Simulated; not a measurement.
# GaP (F-43m): pressure against volume, fitted and tested on a withheld row

System: GaP (F-43m), 1 P and 1 Ga in the cell. From the study “Phonons of GaP (F-43m) against volume”.

Method: DFT PBE, scalar-relativistic, plane waves, PAW; PAW set soft_1. Settings shared by all rows: cutoff 420 eV. Only the zone centre was solved, so an instability at another wavevector cannot show here.

Each row is one cell with its response, relaxed at fixed volume as far as symmetry leaves anything free; energies are extrapolated to zero smearing, and E0 is that at rest; shape and atoms are relaxed in each cell where symmetry leaves them free.

The table, with one value held back:

```
volume (Å³/atom)  pressure (GPa)
          18.784           10.25
          19.201               ?
          19.619            5.47
          20.036            3.44
          20.454            1.63
          20.662            0.80
          20.871            0.01
          21.288           -1.45
          21.706           -2.75
          22.123           -3.91
```

Choose a law, fit it, and give the withheld pressure (volume = 19.201 Å³/atom).

**Law.** The bulk modulus is B = −dP/d ln V, and it changes with volume, so the pressure is fitted as a parabola in u = ln(V/20.662). In symbols, P = c0 + c1 u + c2 u², with pressure in GPa.

**Fit.** Least squares on 9 rows gives c0 = 0.78875, c1 = -81.2243 and c2 = 187.46.

```
volume (Å³/atom)          u  computed     fit  computed − fit
          18.784  -0.095291     10.25  10.231           0.019
          19.619  -0.051798      5.47   5.499          -0.029
          20.036  -0.030766      3.44   3.465          -0.025
          20.454  -0.010118      1.63   1.630           0.000
          20.662          0      0.80   0.789           0.011
          20.871   0.010064      0.01  -0.010           0.020
          21.288   0.029847     -1.45  -1.469           0.019
          21.706   0.049292     -2.75  -2.760           0.010
          22.123   0.068322     -3.91  -3.886          -0.024
```

At V = 20.662, where u = 0, the slope gives B = −dP/d ln V = 81.2 GPa. The fit crosses zero pressure at u = 0.00994, V = 20.87 Å³/atom.

**Prediction.** At volume = 19.201 Å³/atom, u = -0.073334, so the law predicts 7.753 GPa. The computed value is 7.73 GPa, 0.023 below the prediction (0.3 % of it). The row lies between fitted rows, so this is an interpolation. The miss is about equal to the rms residual of the fit, 0.019.

Measured cost of this study's runs, whether or not they are used above (PBE, GaP, 2 atoms, cutoff 420 eV), all on 4 threads of Intel Xeon at 2.70GHz, shared host:

| run | k-mesh | runs | wall time |
| --- | --- | --- | --- |
| cell relaxation | 8×8×8 | 1 | 4.2 s |
| cell relaxation | 12×12×12 | 1 | 2.9 s |
| DFPT phonons and Raman tensors | 12×12×12 | 1 | 2.2 min |
| SCF | 12×12×12 | 9 | 1.2 to 1.7 s each |
| DFPT phonons | 12×12×12 | 9 | 38 to 49 s each |

[Logs are printed without paths, hosts, clocks, repeated set-up lines and the standing remarks that a program may print on its own settings, such as how far it seeks lower states.]

[Hosts, paths, dates, database ids (printed as entryN), source tags and the programs' standing remarks are cut or masked in the printed files.]
